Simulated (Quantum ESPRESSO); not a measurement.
# Angle-resolved view of monolayer H-MoS2, part 5 of 7

How far below the vacuum do the levels of monolayer H-MoS2 lie, and where along the normal do they sit?

From the literature, measured:
- Band energy, valence band maximum at K above that at Gamma: 0.16 eV (scanning tunnelling spectroscopy; monolayer grown on HOPG; 77 K; Difference of STS thresholds assigned to K and Gamma; monolayer on graphite). “Determination of band alignment in the single-layer MoS2/WSe2 heterojunction”, 2015, pmc:4518320.
- Spin–orbit splitting, valence band splitting at K: 144 meV (ARPES, EDC fit, hv=31 eV; MBE-grown epitaxial monolayer islands on graphene/Ir(111); 20 K; From a fit to the energy distribution curve at K; supported on graphene/Ir(111)). “Narrow photoluminescence peak of epitaxial MoS2 on graphene/Ir(111)”, 2018, arxiv:1809.01886.
- Band energy, energy difference between valence band at Gamma and VBM at K (VBM higher): 300 meV (nano-ARPES; CVD-grown monolayer transferred onto Au film, annealed in UHV; Gamma states hybridised with Au; band at Gamma hybridized with Au substrate and overlapping Au bulk states; about 100 meV mismatch with freestanding monolayer calculation). “Spectral functions of CVD grown MoS2 monolayers after chemical transfer onto Au surface”, 2020, arxiv:2008.02548.

Quantum ESPRESSO 7.5; DFT, PBEsol, plane waves, ultrasoft GBRV pseudopotentials, scalar-relativistic (the session's first sound run).

So far: The structure; Projected DOS and spectra; Relaxation; Self-consistent run; Planar potential and vacuum level; Bands by layer.

## Step 6: Bands by layer (continued)

A(k,E), middle over k along the path and E. Zero: valence-band maximum.

Ten even steps from '_' (0.00 eV⁻¹) to '@' (1.35 eV⁻¹), each cell a mean:
```
..__________....__________________..........::::::--..____..
++**==..________....__......__......__::::..______..--****++
::::++##++--::....--**##**##**==::::::..__::==++++****::::::
____..++##******##++--......::==****####%%@@%%%%##**--..____
--====..::====--..________________......::::::::::..--++==--
--..____________________________________________________..--
____________________________________________________________
..________________________________________________________..
****==..________..::::......::::::________________::--++****
____::++++====--..______________..----..::--==----::..______
________......________........______..====--......__________
____________....____..::--::::..__::--::..............______
..________....::==++--::..::::==++--________________..____..
______....____..::--**@@@@@@##--........______________..____
..::::::......::::==::..____::==--..____................::..
::::::::::--==----______________::----::::..........::::::::
..________..__________________________......::::::::........
__..__......::::__________________....______________________
....::::::::....----::......::----::::::::__________..::....
____________________..------..____________..........________
____________________________________________________________
____________________________________________________________
```
Columns: k along the path (Å⁻¹) from 0 to 3.13; rows upwards: E (eV) from -7.14 to 4.17.

Peaks of A(k,E) at the labelled points: for each region the eleven nearest the zero at most, each over 6 % of that point's highest, and the highest may be left out; weight and spread sum the levels within three half widths or 0.3 eV, so near peaks share levels. Peaks of the spectral function, the first 40 of 78 rows:

```csv
point,weight on,E (eV),A (1/eV),weight near the peak,rms spread of levels (eV)
K,total,-5.58,3.234,1,0
K,total,-4.7,3.385,1,0
K,total,-4.2,3.442,1,0
K,total,-3.62,3.395,1,0
K,total,-2.92,3.323,1,0
K,total,-2.14,3.27,1,0
K,total,-0.06,3.203,1,0
K,total,1.62,3.216,1,0
K,total,3.08,3.306,1,0
K,total,3.62,3.318,1,0
K,top,-5.58,0.778,0.239,0
K,top,-4.7,1.055,0.314,0
K,top,-4.2,0.959,0.277,0
K,top,-3.62,0.923,0.269,0
K,top,-2.92,1.27,0.388,0
K,top,-2.14,0.985,0.301,0
K,top,-0.06,0.366,0.113,0
K,top,1.62,0.177,0.053,0
K,top,3.08,0.958,0.296,0
K,top,3.62,0.477,0.139,0
K,middle,-5.58,0.354,0.109,0
K,middle,-4.7,0.208,0.055,0
K,middle,-4.2,0.507,0.147,0
K,middle,-3.62,0.924,0.284,0
K,middle,-2.14,0.382,0.116,0
K,middle,-0.06,1.878,0.59,0
K,middle,1.62,1.599,0.499,0
K,middle,3.08,0.686,0.196,0
K,middle,3.62,1.625,0.501,0
Γ,total,-5.76,3.19,1,0
Γ,total,-2.74,6.458,2,0
Γ,total,-1.6,7.144,3,0.089
Γ,total,0,3.243,1,0
Γ,total,2.78,6.983,2,0
Γ,total,3.1,6.936,2,0
Γ,top,-5.76,0.696,0.218,0
Γ,top,-2.74,0.786,0.24,0
Γ,top,-1.76,1.266,0.687,0.093
Γ,top,-1.6,1.447,0.687,0.093
Γ,top,0,0.732,0.226,0
```

States with weight above 0.08 nearest the zero at K of the zone, within the window kept, -5.9 to 4.2 eV (levels that the program groups as degenerate share a row):

```csv
E (eV),"weight, total","weight, top","weight, middle"
-5.57,1.00,0.24,0.11
-4.71,1.00,0.31,0.06
-4.20,1.00,0.28,0.15
-3.62,1.00,0.27,0.28
-2.93,1.00,0.39,0.02
-2.15,1.00,0.30,0.12
-0.07,1.00,0.11,0.59
1.62,1.00,0.05,0.50
3.08,1.00,0.30,0.20
3.62,1.00,0.14,0.50
```

States with weight above 0.08 nearest the zero at Γ of the zone, within the window kept, -5.9 to 4.2 eV (levels that the program groups as degenerate share a row):

```csv
E (eV),"weight, total","weight, top","weight, middle"
-5.76,1.00,0.22,0.36
-2.75,2.00,0.24,0.91
-1.78,1.00,0.30,0.05
-1.59,2.00,0.38,0.34
0.00,1.00,0.23,0.19
2.78,2.00,0.56,0.27
3.09,2.00,0.67,0.44
```

States with weight above 0.08 nearest the zero at M of the zone, within the window kept, -5.9 to 4.2 eV (levels that the program groups as degenerate share a row):

```csv
E (eV),"weight, total","weight, top","weight, middle"
-5.92,1.00,0.28,0.14
-4.89,1.00,0.34,0.05
-4.17,1.00,0.24,0.30
-3.28,1.00,0.21,0.14
-1.87,1.00,0.33,0.09
-1.02,1.00,0.32,0.09
-0.68,1.00,0.18,0.33
2.25,1.00,0.06,0.72
2.78,1.00,0.10,0.50
3.88,1.00,0.21,0.17
```

Measured cost of this study's runs, whether or not they are used above (Quantum ESPRESSO's pw.x, PBEsol, MoS2, 3 atoms, cutoff 544.2 eV), all on 4 MPI ranks of AMD EPYC 9R45 (Zen 5), shared host:

| run | k-mesh | wall time |
| --- | --- | --- |
| SCF | 12×12×1 | 11 s |
| bands at fixed density | – | 10 s |

Each time is that of one step. Some steps read the files of earlier runs, which need not all be listed here.

[end of part 5 of 7]

[Logs are printed without paths, hosts, clocks, repeated set-up lines and the standing remarks that a program may print on its own settings, such as how far it seeks lower states.]

[Hosts, paths, dates, database ids (printed as entryN), source tags and the programs' standing remarks are cut or masked in the printed files.]

[Maps of the electrostatic potential energy from the unnamed code leave out the sawtooth potential of an applied field or a dipole correction, so their vacuum need not be flat; work functions include it.]
